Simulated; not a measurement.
# BN (P6_3/mmc): given cell or relaxed cell?

How far does the choice of cell move the gap? The case is BN (P6_3/mmc).

Program: an electronic-structure code. Level of theory: PBE, HSE06 and G0W0, plane waves, PAW. Results are calculated unless marked as measured.

**The experiments to reproduce.**

- Gap 5.98 eV: direct gap suggested from cathodoluminescence and absorption; cathodoluminescence and optical absorption; bulk crystal (high-quality single crystal, earlier work) (quoted in “Near band gap photoluminescence properties of hexagonal boron nitride”, 2008, arxiv:0804.2760).

### Step 1. Set-up

Symmetry: P6_3/mmc, No. 194, hexagonal system. The conventional cell has a = 2.504 Å, b = 2.504 Å, c = 6.661 Å, α = 90.00°, β = 90.00°, γ = 120.00°. Nearest to B lie 3 N at 1.45 Å. Nearest to N lie 3 B at 1.45 Å. Farther neighbours and most contacts between anions are not listed.

The cell and positions come from the Crystallography Open Database and are kept as given unless a step says otherwise. The default PAW set here is soft_2. Its files were made with PBE.

### Step 2. PBE bands at the given cell

The cheap functional maps the bands first; the places of the edges decide which points the dearer methods must see.

This step: DFT, PBE, plane waves, PAW.

File input.yaml:

```yaml
crystal:
  lattice:
    - [2.50399, 0.0, 0.0]
    - [-1.251995, 2.1685189508, 0.0]
    - [0.0, 0.0, 6.6612]
  atoms:
    - { symbol: B, position: [0.3333333333, 0.6666666667, 0.25] }
    - { symbol: B, position: [0.6666666667, 0.3333333333, 0.75] }
    - { symbol: "N", position: [0.3333333333, 0.6666666667, 0.75] }
    - { symbol: "N", position: [0.6666666667, 0.3333333333, 0.25] }
kpoints:
  mp_grid: { grid: [12, 12, 4] }
  band_path:
    path:
      - [[0.0, 0.0, 0.0], [0.5, 0.0, 0.0], [0.33333333, 0.33333333, 0.0], [0.0, 0.0, 0.0], [0.0, 0.0, 0.5], [0.5, 0.0, 0.5], [0.33333333, 0.33333333, 0.5], [0.0, 0.0, 0.5]]
      - [[0.5, 0.0, 0.5], [0.5, 0.0, 0.0]]
      - [[0.33333333, 0.33333333, 0.5], [0.33333333, 0.33333333, 0.0]]
    npoints: 10
hamiltonian:
  xc: pbe
scf:
  occupations: { method: fermi_dirac, width: 0.02 }
  n_extra_bands: 5
output:
  eigenvalues: true
  write_density: true
  write_potential: true
  elf: true
  volumetric_format: npy
```

Command:

```console
dft run input.yaml --threads 2 --pin off --max-ram 92160MiB --backend cuda --events-out ev --progress --plain --runs-dir out --devices 1 --max-vram 13GiB  # rebuilt from the run's record
```

Numbers of over 12 decimals in the logs are rounded to 6 here.

Log:

```text
scf.n_extra_bands = 5 over 8 filled bands (N_el = 16.0): the run solves 13 bands
GPUs: using 1 of 1 available (devices: 1).
Engine: dft, x86_64-unknown-linux-gnu
Pseudopotentials: kind: paw
Pseudopotential: B, paw, valence charge 3, recommended cutoff 420 eV (normal), B.paw
Pseudopotential: N, paw, valence charge 5, recommended cutoff 420 eV (normal), N.paw
Functional definition: PBE
  parameter kappa = 0.804
  parameter beta = 0.066725
  exchange = pbe_x(kappa = kappa, mu = beta*pi^2/3)
  correlation = pbe_c(beta = beta)
device memory: the entry about to start is reckoned to put 1.2 GiB on a device that reports 61.2 GiB free (of which the cap on the GPU budget leaves the run 13.0 GiB)
GPU FFT provider: cuFFT
GPU libraries: cuBLAS 13.8.2, cuFFT 12.4.0, cuSOLVER 12.3.4
Crystal: 4 atoms, lattice volume = 36.170 Å³
Basis set: ecut = 420 eV, 713 PW (Γ)
Bands: 13, of which v1, the nominal top of the filled ones, is band 8 counted from 1 (7 counted from 0)
Symmetry: 24 space group operations
Space group: P63/mmc (ITA 194), of the structure as read, at distance tolerance 3.3e-5 Å
k-points: 57 of 576
Non-local potential: B, projectors of the file, l = 0: 2, l = 1: 2, l = 2: 1
Non-local potential: N, projectors of the file, l = 0: 2, l = 1: 2, l = 2: 1
PAW form: soft (Blöchl's): semilocal exchange-correlation on the pseudo side does not see the compensation charge
PAW one-centre angular grid: B, 110 points (default); XC on 64 Gauss nodes
PAW one-centre angular grid: N, 110 points (default); XC on 64 Gauss nodes
Initial density: superposition of atomic densities (neutral atoms: chi_scale 0, normalization atom), corrected by the library's trained network
Initial wavefunctions: pseudopotential atomic-orbital guess
GPU buffer pool allocated for 14580 grid points (all kernels)
GPU transforms: local potential and band sums: pruned to the plane-wave sphere, on 18×18×45
Functional: x = pbe(κ = 0.804, μ = 0.219515), c = pbe(β = 0.066725)
SCF iter   1: F=—  HF=-1084.807933 eV  |F-HF|=—  |Δ(HF+E_count)|=         —  Δρ=1.50e-3  dr2=2.21e-4  ethr=1.77e-3  ⟨swp⟩=6.1  Hψ=4489  notcnv=0
preconditioner: auto → none  [insulator: Δε(μ)=4.282 eV  Ē_g=16.584 eV  σ=0.020 eV  W_gap=1.00  n_scr=4 (ndim 8)  ℏωp=24.7 eV  f_vac=0.023  D(μ)=0.00/eV (n_scr^D=0)  ε∞_Penn≈3.2]
SCF iter   2: F=—  HF=-1084.808982 eV  |F-HF|=—  |Δ(HF+E_count)|=   1.05e-3  Δρ=7.57e-4  dr2=4.38e-5  ethr=1.38e-6  ⟨swp⟩=2.1  Hψ=1823  notcnv=0  defer=38
SCF iter   3: F=—  HF=-1084.809294 eV  |F-HF|=—  |Δ(HF+E_count)|=   3.12e-4  Δρ=3.54e-4  dr2=9.04e-6  ethr=2.73e-7  ⟨swp⟩=2.0  Hψ=1067  notcnv=0  defer=38
iter 4 did not close the SCF: its close was put off for the readings that it lacked (scf_convergence_deferred on its scf_iter line)
SCF iter   4: F=-1084.809376 eV  HF=-1084.809376 eV  |F-HF|=2.19e-7  |Δ(HF+E_count)|=   8.19e-5  Δρ=2.00e-5  dr2=4.86e-8  ethr=5.65e-8  ⟨swp⟩=2.1  Hψ=1138  notcnv=0  defer=38
iter 5 did not close the SCF: its close was put off for the readings that it lacked (scf_convergence_deferred on its scf_iter line)
SCF iter   5: F=-1084.809376 eV  HF=-1084.809376 eV  |F-HF|=1.46e-8  |Δ(HF+E_count)|=   2.30e-7  Δρ=5.15e-6  dr2=4.41e-9  ethr=3.03e-10  ⟨swp⟩=2.0  Hψ=1136  notcnv=0  defer=38
SCF iter   6: F=-1084.809376 eV  HF=-1084.809376 eV  |F-HF|=2.82e-10  |Δ(HF+E_count)|=   1.67e-8  Δρ=7.34e-7  dr2=8.78e-11  ethr=2.75e-11  ⟨swp⟩=4.2  Hψ=2896  notcnv=0
SCF 1 converged in 6 iterations: F = -1084.809376 eV  dr2 = 8.78e-11
[...]
device memory: the entry about to start is reckoned to put 0.8 GiB on a device that reports 61.8 GiB free (of which the cap on the GPU budget leaves the run 13.0 GiB)
NSCF: frozen V_eff on 93 k-points, pencils in batches of 32, up to order 60
SCF converged after 6 iterations
Free energy (F): -1084.809376 eV
Harris-Foulkes:  -1084.809376 eV  (|F-HF|=2.82e-10)
Internal energy: -1084.809376 eV  (E = F + TS)
E sigma→0 (E₀):  -1084.809376 eV
Fermi energy:    6.870256 eV
--- Per-component energies (eV) ---
  E_band       = -38.483117
  E_kinetic    = 366.916570
  E_local      = -696.310916  (includes V_loc(G=0)·N_el)
  E_nonlocal   = 115.663041
  E_hartree    = 224.896436
  E_xc         = -184.452470
  E_vxc        = -228.847037  (∫ρ·V_xc dr)
  E_paw        = -413.647018  (= ΣΔE_a)
  E_vpaw       = -45.697947  (= ΣTr[D̂ρ^β])
  E_aug_tail   = 0.000204  (compensation charges beyond the density's cutoff)
  E_ewald      = -497.875223
  E_smearing   = -0.000000  (= −TS)
  E_closure    = 0.000000  (closes the sum)
  Σ components = -1084.809376   (vs F -1084.809376, Δ=0.00e0)
--- Band table (eV; the first three rows and the last of 57) ---
  k-point 0: bands = [... 4 lower, 3.3832, 3.3832, 3.4180, 3.4180, 9.9559, 14.9919, 16.2894, 16.2894, ... 1 higher]
  k-point 1: bands = [... 4 lower, 3.3886, 3.3886, 3.4135, 3.4135, 10.6485, 14.0937, 16.3068, 16.3068, ... 1 higher]
  k-point 2: bands = [... 4 lower, 3.4008, 3.4008, 3.4008, 3.4008, 12.3018, 12.3018, 16.3486, 16.3486, ... 1 higher]
  k-point 56: bands = [... 4 lower, -2.4373, -2.4373, 4.7118, 4.7118, 9.3589, 9.3589, 16.7361, 16.7361, ... 1 higher]
```

Elapsed: 1.8 s, on 1 × NVIDIA H100 80GB HBM3 (shared by 6 runs) with 2 threads of AMD EPYC 7R13 (Zen 3), shared host; peak memory 0.89 GiB.

The column dr2 measures how far the density is from self-consistency, as an energy; F and HF (Harris–Foulkes) agree once it is small.

Numbers from this step:

- filled bands: 8
- gap: 4.248 eV
- valence top at: k = (0.300, 0.300, 0.000)
- conduction bottom at: M
- least direct gap: 4.647 eV

The gap is indirect, with the least direct gap 0.40 eV higher.

### Step 3. The relaxed cell

Cell and ions were relaxed with PBE-D3(BJ); that run is not shown. It left this cell:

It takes space group P6_3/mmc (No. 194, hexagonal). The conventional cell has a = 2.506 Å, b = 2.506 Å, c = 6.618 Å, α = 90.00°, β = 90.00°, γ = 120.00°. Nearest to B lie 3 N at 1.45 Å. N has 3 B at 1.45 Å nearest. Farther neighbours and most contacts between anions are not listed.

### Step 4. PBE at the relaxed cell

The cell differs from the one that the last finished run ended in (c 6.661 → 6.618 Å; other edges change by under 0.2 %).

input.yaml: that of step 2 with these lines changed.

```diff
@@ -2,5 +2,5 @@
   lattice:
-    - [2.50399, 0.0, 0.0]
-    - [-1.251995, 2.1685189508, 0.0]
-    - [0.0, 0.0, 6.6612]
+    - [2.5064595797, 0.0, 0.0]
+    - [-1.2532297898, 2.1706576696, 0.0]
+    - [0.0, 0.0, 6.6182442816]
   atoms:
```

Log:

```text
[...]
GPUs: using 1 of 1 available (devices: 1).
[...]
GPU FFT provider: cuFFT
GPU libraries: cuBLAS 13.8.2, cuFFT 12.4.0, cuSOLVER 12.3.4
Crystal: 4 atoms, lattice volume = 36.008 Å³
Basis set: ecut = 420 eV, 713 PW (Γ)
Bands: 13, of which v1, the nominal top of the filled ones, is band 8 counted from 1 (7 counted from 0)
Symmetry: 24 space group operations
[...]
k-points: 57 of 576
[...]
--- Band table (eV; the first three rows and the last of 57) ---
  k-point 0: bands = [... 4 lower, 3.4300, 3.4300, 3.4674, 3.4674, 10.0464, 15.1072, 16.3119, 16.3119, ... 1 higher]
  k-point 1: bands = [... 4 lower, 3.4357, 3.4357, 3.4627, 3.4627, 10.7515, 14.2171, 16.3304, 16.3304, ... 1 higher]
  k-point 2: bands = [... 4 lower, 3.4489, 3.4489, 3.4489, 3.4489, 12.4238, 12.4238, 16.3745, 16.3745, ... 1 higher]
  k-point 56: bands = [... 4 lower, -2.3835, -2.3835, 4.7622, 4.7622, 9.3998, 9.3998, 16.7738, 16.7738, ... 1 higher]
[key lines of the parts left out:]
SCF converged after 6 iterations
Free energy (F): -1084.806378 eV
Fermi energy:    6.916294 eV
```

The job ended after 3.1 s (1 × NVIDIA H100 80GB HBM3 (shared by 6 runs) with 2 threads; peak memory 0.89 GiB; 3.8 s of CPU time).

Numbers from this step:

```yaml
gap: 4.228 eV
valence_top_at: k = (0.300, 0.300, 0.000)
conduction_bottom_at: M
least_direct_gap: 4.638 eV
```

The gap is indirect, with the least direct gap 0.41 eV higher.

### Step 5. HSE06 at the relaxed cell

HSE06 mixes in a quarter of exact exchange at short range. Exchange couples all pairs of k points, which makes a full band path dear, so levels are read on the mesh and at chosen points.

This step: DFT, HSE06, plane waves, PAW.

File input.yaml:

```yaml
crystal:
  lattice:
    - [2.5064595797, 0.0, 0.0]
    - [-1.2532297898, 2.1706576696, 0.0]
    - [0.0, 0.0, 6.6182442816]
  atoms:
    - { symbol: B, position: [0.3333333333, 0.6666666667, 0.25] }
    - { symbol: B, position: [0.6666666667, 0.3333333333, 0.75] }
    - { symbol: "N", position: [0.3333333333, 0.6666666667, 0.75] }
    - { symbol: "N", position: [0.6666666667, 0.3333333333, 0.25] }
kpoints:
  mp_grid: { grid: [6, 6, 2] }
  band_path:
    path:
      - [0.0, 0.0, 0.0]
      - [0.5, 0.0, 0.0]
      - [0.33333333, 0.33333333, 0.0]
      - [0.0, 0.0, 0.5]
      - [0.5, 0.0, 0.5]
      - [0.33333333, 0.33333333, 0.5]
      - [0.299999997, 0.299999997, 0.0]
    npoints: 1
hamiltonian:
  xc: hse06
scf:
  occupations: { method: fixed }
  n_extra_bands: 5
output:
  eigenvalues: true
```

Log:

```text
[...]
GPUs: using 1 of 1 available (devices: 1).
[...]
davidson cushion auto → on  (no smearing: the cushion is to keep the highest requested band from converging to the state above it; pin scf.eigensolver.cushion to override)
[...]
GPU FFT provider: cuFFT
GPU libraries: cuBLAS 13.8.2, cuFFT 12.4.0, cuSOLVER 12.3.4
Crystal: 4 atoms, lattice volume = 36.008 Å³
Basis set: ecut = 420 eV, 713 PW (Γ)
[...]
Fermi energy:    3.949113 eV
[...]
--- Band table (eV; the first three rows and the last of 14) ---
  k-point 0: bands = [... 4 lower, 2.3685, 2.3685, 2.4105, 2.4105, 10.4094, 16.0290, 17.2414, 17.2414, ... 1 higher]
  k-point 1: bands = [... 4 lower, 2.3896, 2.3896, 2.3896, 2.3896, 12.9783, 12.9783, 17.3125, 17.3125, ... 1 higher]
  k-point 2: bands = [... 4 lower, 0.2311, 0.2800, 1.4105, 1.4665, 11.3353, 15.5378, 16.5879, 17.0656, ... 1 higher]
  k-point 13: bands = [... 4 lower, -3.9981, -3.9981, 3.9491, 3.9491, 9.9955, 9.9955, 17.2466, 17.2466, ... 1 higher]
[key lines of the parts left out:]
Free energy (F): -1085.033216 eV
```

Wall time 8.5 s (1 × NVIDIA H100 80GB HBM3 (shared by 6 runs) with 2 threads); peak memory 1.1 GiB.

This step gave:

```
gap                  : 5.535 eV
valence top at       : k = (0.300, 0.300, 0.000)
conduction bottom at : M
least direct gap     : 6.046 eV
```

The gap stands +1.31 eV against PBE.

### Step 6. G0W0 at the relaxed cell

Now the one-shot GW correction: screening in the RPA, then the self-energy of the levels asked for.

This step: G0W0 on PBE, plane waves, PAW.

File input.yaml:

```yaml
crystal:
  lattice:
    - [2.5064595797, 0.0, 0.0]
    - [-1.2532297898, 2.1706576696, 0.0]
    - [0.0, 0.0, 6.6182442816]
  atoms:
    - { symbol: B, position: [0.3333333333, 0.6666666667, 0.25] }
    - { symbol: B, position: [0.6666666667, 0.3333333333, 0.75] }
    - { symbol: "N", position: [0.3333333333, 0.6666666667, 0.75] }
    - { symbol: "N", position: [0.6666666667, 0.3333333333, 0.25] }
kpoints:
  mp_grid: { grid: [9, 9, 2] }
hamiltonian:
  xc: pbe
scf:
  occupations: { method: fixed }
gw:
  n_empty_bands: 107
  ecut_chi: 120
  qp_bands: [v2, c2]
  qp_kpoints: band_edges
  screening: { model: contour_deformation }
```

Log:

```text
GPUs: using 1 of 1 available (devices: 1).
[...]
GPU FFT provider: cuFFT
GPU libraries: cuBLAS 13.8.2, cuFFT 12.4.0, cuSOLVER 12.3.4
Crystal: 4 atoms, lattice volume = 36.008 Å³
Basis set: ecut = 420 eV, 713 PW (Γ)
Bands: 12, of which v1, the nominal top of the filled ones, is band 8 counted from 1 (7 counted from 0)
Symmetry: 24 space group operations
[...]
k-points: 24 of 162
[...]
1    10     12.4245    -6.4595    -4.4305   -11.5325  0.8131    13.0719    13.0669  root
[...]
23     7      4.7628   -20.6094     2.6373   -17.1941  0.7843     3.9782     3.9847  root
    23     8      4.7628   -20.6094     2.6373   -17.1941  0.7843     3.9782     3.9847  root
    23     9      9.4001    -6.1721    -4.5568   -11.5470  0.8099    10.2251    10.2181  root
    23    10      9.4001    -6.1721    -4.5568   -11.5470  0.8099    10.2251    10.2181  root
[key lines of the parts left out:]
SCF converged after 6 iterations
Free energy (F): -1084.805571 eV
Fermi energy:    4.762801 eV
```

Run time: 13 s. Hardware: 1 × NVIDIA H100 80GB HBM3 (shared by 6 runs) with 2 threads; peak memory 1.1 GiB; 16 s of CPU time.

Numbers from this step:

```
bands summed                                 : 115
RPA ε∞ on this mesh (eigenvalues)            : 2.551, 4.578, 4.578
plane waves in the screening matrix          : 107
G0W0 gap on the mesh                         : 5.886 eV
k of the valence top                         : 0.3333, 0.3333, -0.5
k of the conduction bottom                   : 0.1111, 0.4444, 0
starting gap on the mesh                     : 4.391 eV
least direct G0W0 gap on the computed points : 6.209 eV
```

The gap on the mesh goes from 4.39 eV to 5.89 eV, a correction of +1.49 eV. Between the two edge states, bare exchange in place of the xc potential would open the gap by 8.50 eV, and correlation takes back 7.01 eV. The start differs from the 4.23 eV found before because this mesh misses an edge.

### Step 7. G0W0 at the given cell

input.yaml: that of step 6 with these lines changed.

```diff
@@ -2,5 +2,5 @@
   lattice:
-    - [2.5064595797, 0.0, 0.0]
-    - [-1.2532297898, 2.1706576696, 0.0]
-    - [0.0, 0.0, 6.6182442816]
+    - [2.50399, 0.0, 0.0]
+    - [-1.251995, 2.1685189508, 0.0]
+    - [0.0, 0.0, 6.6612]
   atoms:
```

Log:

```text
GPUs: using 1 of 1 available (devices: 1).
[...]
GPU FFT provider: cuFFT
GPU libraries: cuBLAS 13.8.2, cuFFT 12.4.0, cuSOLVER 12.3.4
Crystal: 4 atoms, lattice volume = 36.170 Å³
Basis set: ecut = 420 eV, 713 PW (Γ)
Bands: 12, of which v1, the nominal top of the filled ones, is band 8 counted from 1 (7 counted from 0)
Symmetry: 24 space group operations
[...]
k-points: 24 of 162
[...]
1    10     12.3026    -6.3522    -4.3957   -11.3770  0.8144    12.9364    12.9317  root
[...]
23     7      4.7125   -20.6116     2.6317   -17.1974  0.7845     3.9234     3.9300  root
    23     8      4.7125   -20.6116     2.6317   -17.1974  0.7845     3.9234     3.9300  root
    23     9      9.3592    -6.1726    -4.5499   -11.5476  0.8101    10.1914    10.1843  root
    23    10      9.3592    -6.1726    -4.5499   -11.5476  0.8101    10.1914    10.1843  root
[key lines of the parts left out:]
SCF converged after 6 iterations
Free energy (F): -1084.808775 eV
Fermi energy:    4.712468 eV
```

Elapsed: 13 s, on 1 × NVIDIA H100 80GB HBM3 (shared by 6 runs) with 2 threads; peak memory 1.1 GiB.

Numbers from this step:

| Quantity | Value |
| --- | --- |
| bands summed | 115 |
| RPA ε∞ on this mesh (eigenvalues) | 2.521, 4.553, 4.553 |
| plane waves in the screening matrix | 107 |
| G0W0 gap on the mesh | 5.909 eV |
| k of the valence top | 0.3333, 0.3333, -0.5 |
| k of the conduction bottom | 0.1111, 0.4444, 0 |
| starting gap on the mesh | 4.404 eV |
| least direct G0W0 gap on the computed points | 6.250 eV |

The gap on the mesh goes from 4.40 eV to 5.91 eV, a correction of +1.50 eV. Between the two edge states, bare exchange in place of the xc potential would open the gap by 8.50 eV, and correlation takes back 6.99 eV. The start differs from the 4.25 eV found before because this mesh misses an edge.

### Step 8. Together

G0W0 rows are gaps on the mesh, lowered by the amount that the mesh misses the start's edges, a rough step that assumes the same correction there.

| level | given cell (eV) | relaxed cell (eV) | change (eV) |
| --- | --- | --- | --- |
| PBE | 4.25 | 4.23 | −0.02 |
| HSE06 | - | 5.53 | - |
| G0W0@PBE | 5.75 | 5.72 | −0.03 |

### Step 9. Results

```
volume change          : −0.4 %
PBE, given cell        : 4.25 eV
PBE, relaxed cell      : 4.23 eV
HSE06, relaxed cell    : 5.53 eV
G0W0@PBE, relaxed cell : 5.72 eV
G0W0@PBE, given cell   : 5.75 eV
known limits           : not at the basis limit; coarse k mesh
```

Relaxation changes the volume by −0.4 % and the gap by −0.02 eV (PBE) and −0.03 eV (G0W0@PBE). Bands and cutoff are finite, so the gap is not at the basis limit. The miss can reach some tenths of an eV and take either sign; the mesh is an error of its own. The 9×9×2 mesh is coarse for this cell (its supercell is 13 Å along the shortest edge). The RPA ε∞ on it, from the PBE start, is 2.52 and 4.55; such meshes misread the long-range screening, most where the gap is narrow.

[Paths, hosts, dates, memory and timing lines, banners, echoed tables and standing remarks are left out of the program output.]

[Logs are printed without paths, hosts, clocks, repeated set-up lines and the standing remarks that a program may print on its own settings, such as how far it seeks lower states.]

[Runs of the session that timed out or met a known fault of the program may be left out.]

[Cells called generated may have been cut or substituted from an entry of the Crystallography Open Database or the Materials Project.]

[Hosts, paths, dates, database ids (printed as entryN), source tags and the programs' standing remarks are cut or masked in the printed files.]
